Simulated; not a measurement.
**Phonon transport in TlCl (Pm-3m)**

Aim: the lattice thermal conductivity of TlCl against temperature, and which phonons carry it.

Method: DFT PBE, scalar-relativistic, plane waves, PAW.

This is a report of a sequence of runs, with most program output left out.

The database entry behind the starting cell differs from later determinations by our own check (0.1 to 0.3 % short, probably kX units), so it need not match the best structure at ambient conditions.

### Step 1. The starting structure

It takes space group Pm-3m (No. 221, cubic). The conventional cell has a = 3.834 Å, b = 3.834 Å, c = 3.834 Å, α = 90.00°, β = 90.00°, γ = 90.00°. Nearest to Tl lie 8 Cl at 3.32 Å. Nearest to Cl lie 8 Tl at 3.32 Å. Farther neighbours and most contacts between anions are not listed.

Structure file:

```cif
data_structure
_symmetry_space_group_name_H-M 'Pm-3m'
_symmetry_Int_Tables_number 221
_cell_length_a 3.8340
_cell_length_b 3.8340
_cell_length_c 3.8340
_cell_angle_alpha 90.000
_cell_angle_beta 90.000
_cell_angle_gamma 90.000
_cell_volume 56.36
loop_
_atom_site_label
_atom_site_type_symbol
_atom_site_symmetry_multiplicity
_atom_site_Wyckoff_symbol
_atom_site_fract_x
_atom_site_fract_y
_atom_site_fract_z
_atom_site_occupancy
Tl1 Tl 1 a 0.00000 0.00000 0.00000 1
Cl1 Cl 1 b 0.50000 0.50000 0.50000 1
```

### Step 2. A first coarse run

A cheap single point shows whether the cell is a metal or an insulator and how far it is from rest; that sets the k-mesh and the occupations of what follows.

input.yaml

```yaml
crystal:
  lattice:
    - [3.834, 0.0, 0.0]
    - [0.0, 3.834, 0.0]
    - [0.0, 0.0, 3.834]
  atoms:
    - { symbol: Tl, position: [0.0, 0.0, 0.0] }
    - { symbol: Cl, position: [0.5, 0.5, 0.5] }
kpoints:
  mp_grid: { grid: [6, 6, 6] }
hamiltonian:
  xc: pbe
scf:
  occupations: { method: gaussian, width: 0.1 }
output:
  forces: true
  stress: true
  eigenvalues: true
```

Command:

```
$ dft run input.yaml --threads 8 --pin off --max-ram 30720MiB --backend cpu --events-out ev --progress --plain --runs-dir out
```

Run time: 0.95 s. Hardware: 8 threads of Arm Neoverse V1, shared host; peak memory 0.32 GiB; 2.4 s of CPU time.

This step gave:

```
pressure          : 1.293 GPa
gap on the k-mesh : 2.075 eV
volume per atom   : 28.18 Å³
```

The start is under 1.3 GPa at this level and looks like an insulator or semiconductor on this mesh.

### Step 3. Finding the static equilibrium

Phonons are second derivatives about a minimum, so cell and atoms are relaxed first, inside the symmetry of the start.

input.yaml, the sections that differ from step 2:

```yaml
kpoints:
  mp_grid: { grid: [8, 8, 8] }
scf:
  occupations: { method: gaussian, width: 0.02 }
relax:
  adjacent_minimum: "off"
  f_tol: 0.005
  max_steps: 80
  cell: { stress_tol: 0.05 }
# crystal, hamiltonian, output: as in step 2
```

The job ended after 2.2 s (8 threads; peak memory 0.37 GiB; 9.9 s of CPU time).

Step by step:

| step | energy less that of the first step (eV) | largest force component (eV/Å) | pressure (GPa) | volume (Å³) |
| --- | --- | --- | --- | --- |
| 1 | 0.0000 | 0.0000 | 1.29 | 56.36 |
| 2 | -0.0092 | 0.0000 | 0.48 | 58.10 |
| 3 | -0.0109 | 0.0000 | 0.05 | 59.19 |
| 4* | -0.0113 | 0.0000 | 0.04 | 59.19 |

Relaxation steps marked * repeat the geometry before them on a plane-wave basis chosen anew for their cell, so energy and pressure can jump there.

The run keeps the 48 symmetry operations that it works with, so distortions that break them were not tested.

| conventional cell, symmetrised | before | after | change |
| --- | --- | --- | --- |
| a (Å) | 3.834 | 3.897 | +1.6 % |
| b (Å) | 3.834 | 3.897 | +1.6 % |
| c (Å) | 3.834 | 3.897 | +1.6 % |
| volume (Å³/atom) | 28.18 | 29.60 | +5.0 % |

Final coordinates:

```
Tl Cl
1.0
     3.89724    0.00000    0.00000
     0.00000    3.89724    0.00000
     0.00000    0.00000    3.89724
Tl Cl
1 1
Cartesian
  0.0000 0.0000 0.0000
  1.9486 1.9486 1.9486
```

This step gave:

```yaml
pressure: 0.04464 GPa
gap_on_the_k_mesh: 2.193 eV
volume_per_atom: 29.60 Å³
```

The relaxation ends with a pressure of 0.04 GPa.

### Step 4. Relaxing to small residual forces and stress

The relaxation is repeated with tighter thresholds on force and stress, since phonons are sensitive to what is left; a change of mesh or smearing in the input moves the cell too.

input.yaml

```yaml
crystal:
  lattice:
    - [3.8972444307, 0.0, 0.0]
    - [0.0, 3.8972444307, 0.0]
    - [0.0, 0.0, 3.8972444307]
  atoms:
    - { symbol: Tl, position: [0.0, 0.0, 0.0] }
    - { symbol: Cl, position: [0.5, 0.5, 0.5] }
kpoints:
  mp_grid: { grid: [9, 9, 9] }
hamiltonian:
  xc: pbe
scf:
  occupations: { method: fixed }
output:
  forces: true
  stress: true
  eigenvalues: true
relax:
  adjacent_minimum: "off"
  f_tol: 0.001
  max_steps: 60
  cell: { stress_tol: 0.01 }
```

Elapsed: 1.7 s, on 8 threads; peak memory 0.37 GiB; 9.5 s of CPU time.

Little changed from the start: no atom moved by 0.005 Å and no cell edge by 0.1 %.

Numbers from this step:

```
pressure          : 2.02e-4 GPa
gap on the k-mesh : 2.450 eV
volume per atom   : 29.65 Å³
```

The residual pressure is 2.0e-4 GPa, small enough for phonons.

### Step 5. Stability check by linear response

Third-order constants cost many supercell runs, so a linear-response run first checks that the crystal is harmonically stable.

input.yaml

```yaml
crystal:
  lattice:
    - [3.8997994455, 0.0, 0.0]
    - [0.0, 3.8997994455, 0.0]
    - [0.0, 0.0, 3.8997994455]
  atoms:
    - { symbol: Tl, position: [0.0, 0.0, 0.0] }
    - { symbol: Cl, position: [0.5, 0.5, 0.5] }
kpoints:
  mp_grid: { grid: [6, 6, 6] }
hamiltonian:
  xc: pbe
scf:
  occupations: { method: fixed }
output:
  eigenvalues: true
phonons:
  method: dfpt
  dielectric: true
  rigid_motions: translations
  qmesh: [3, 3, 3]
  temperatures: { t_max: 1000, t_step: 50 }
  qpath:
    path:
      - [[0.0, 0.0, 0.0], [0.0, 0.5, 0.0], [0.5, 0.5, 0.0], [0.0, 0.0, 0.0], [0.5, 0.5, 0.5], [0.0, 0.5, 0.0]]
      - [[0.5, 0.5, 0.5], [0.5, 0.5, 0.0]]
    npoints: 10
```

Wall time 17 s (8 threads); peak memory 0.64 GiB; 2 min of CPU time.

Numbers from this step:

* gap on the k-mesh: 2.197 eV
* Γ frequencies: 0, 0, 0, 18.29, 18.29, 18.29 cm⁻¹ (negative: imaginary)
* lowest frequency on the path: -16.33 cm⁻¹
* point group: m-3m
* highest frequency: 153.3 cm⁻¹

LO-TO term included. Phonon branches along the path, in cm⁻¹:

| point | branch 1 | branch 2 | branch 3 | branch 4 | branch 5 | branch 6 |
| --- | --- | --- | --- | --- | --- | --- |
| Γ | 0 | 0 | 0 | 18 | 18 | 148 |
| halfway | -1 | -1 | 46 | 49 | 49 | 150 |
| X | -6 | -6 | 65 | 67 | 67 | 153 |
| halfway | -12 | 30 | 54 | 57 | 75 | 119 |
| M | -16 | 40 | 40 | 44 | 76 | 76 |
| halfway | -9 | 30 | 48 | 53 | 62 | 136 |
| Γ | 0 | 0 | 0 | 18 | 18 | 148 |
| halfway | 28 | 28 | 40 | 82 | 82 | 111 |
| R | 40 | 40 | 40 | 122 | 122 | 122 |
| halfway | 27 | 28 | 46 | 67 | 98 | 110 |
| X | -6 | -6 | 65 | 67 | 67 | 153 |
| jump to R | 40 | 40 | 40 | 122 | 122 | 122 |
| halfway | 26 | 40 | 40 | 92 | 101 | 101 |
| M | -16 | 40 | 40 | 44 | 76 | 76 |

The phonon density of states has structure finer than the step of the table below, so its rows give means over 5 cm⁻¹, whole bins alone (the curve runs from -17 to 153 cm⁻¹). Peaks (cm⁻¹: height): 39.0: 0.0891, 61.0: 0.0774, 107.0: 0.0415, 147.0: 0.0297.

Tetrahedra on 18 18 18, mean over bins of 2 cm⁻¹. Phonon density of states against wavenumber; means over each step:

| wavenumber (cm⁻¹) | phonon density of states (1/cm⁻¹/cell) |
| --- | --- |
| -10 | 0.0207 |
| -5 | 0.0221 |
| 0 | 0.0212 |
| 5 | 0.0278 |
| 10 | 0.0324 |
| 15 | 0.0381 |
| 20 | 0.0439 |
| 25 | 0.0497 |
| 30 | 0.0559 |
| 35 | 0.0649 |
| 40 | 0.0838 |
| 45 | 0.0786 |
| 50 | 0.0662 |
| 55 | 0.0617 |
| 60 | 0.0692 |
| 65 | 0.0486 |
| 70 | 0.0383 |
| 75 | 0.0429 |
| 80 | 0.0340 |
| 85 | 0.0266 |
| 90 | 0.0233 |
| 95 | 0.0213 |
| 100 | 0.0231 |
| 105 | 0.0364 |
| 110 | 0.0307 |
| 115 | 0.0220 |
| 120 | 0.0161 |
| 125 | 0.0130 |
| 130 | 0.0133 |
| 135 | 0.0141 |
| 140 | 0.0158 |
| 145 | 0.0214 |
| 150 | 0.0129 |

Lowest modes at the softest wavevector of the mesh; phase exp(i q.(R + tau)). The modes at q = (0.333, 0.000, 0.333) (shares of kinetic energy by element, %) (negative means imaginary):

| mode | frequency (cm⁻¹) | Tl % | Cl % |
| --- | --- | --- | --- |
| 1 | -12.8 | 100 | 0 |
| 2 | 35.9 | 100 | 0 |
| 3 | 47.8 | 99 | 1 |
| 4 | 52.7 | 0 | 100 |
| 5 | 70.5 | 0 | 100 |
| 6 | 115.3 | 1 | 99 |

Displacements in mode 1 (-12.8 cm⁻¹), the largest set to 1, in the home cell:
```
Tl1 0.00 1.00 0.00
Cl2 0.00 0.00 0.00
```

Displacements in mode 3 (47.8 cm⁻¹), the largest set to 1, in the home cell (x, y, z of the real part, then of the imaginary part):
```
Tl1  1.00  0.00  1.00  0.02  0.00  0.02
Cl2 -0.12  0.00 -0.12  0.19  0.00  0.19
```

Born charge (rows field, columns displacement) (e), principal values of the symmetric part by kind of site:

| atom | atoms with these values | low | middle | high | mean |
| --- | --- | --- | --- | --- | --- |
| Tl1 | 1 | 1.99 | 1.99 | 1.99 | 1.99 |
| Cl2 | 1 | -1.99 | -1.99 | -1.99 | -1.99 |

In full for Cl2:

```
-1.99  0.00  0.00
 0.00 -1.99  0.00
 0.00  0.00 -1.99
```

ε∞:

```
5.05 0.00 0.00
0.00 5.05 0.00
0.00 0.00 5.05
```

The lowest solved frequency is -12.8 cm⁻¹, so the cell is unstable here and gives no valid free energy.

### Step 6. What came out

| Item | Value |
| --- | --- |
| lowest frequency at the solved wavevectors | -12.8 cm⁻¹ |
| conductivity | not obtained |

What this shows: No conductivity was obtained: the harmonic spectrum has imaginary modes, so lifetimes built on it are undefined. A phase that is stabilised by thermal motion needs phonons at temperature first. The softest solved mode is 13i cm⁻¹ at q = (0, 0.333, 0.333), and 1 of 4 solved wavevectors carry a mode beyond 8i cm⁻¹. The starting cell comes from a crystallographic database, so the instability may belong to the level of theory or to the 0 K harmonic picture and not to the crystal; this functional changes the volume by +5 % against that cell. The log warns that the k-mesh is coarse for the response calculation and asks for a check on a denser one.

[Logs are printed without paths, hosts, clocks, repeated set-up lines and the standing remarks that a program may print on its own settings, such as how far it seeks lower states.]

[Hosts, paths, dates, database ids (printed as entryN), source tags and the programs' standing remarks are cut or masked in the printed files.]

[A step with changed settings may run another functional than the one named; its input shows which.]
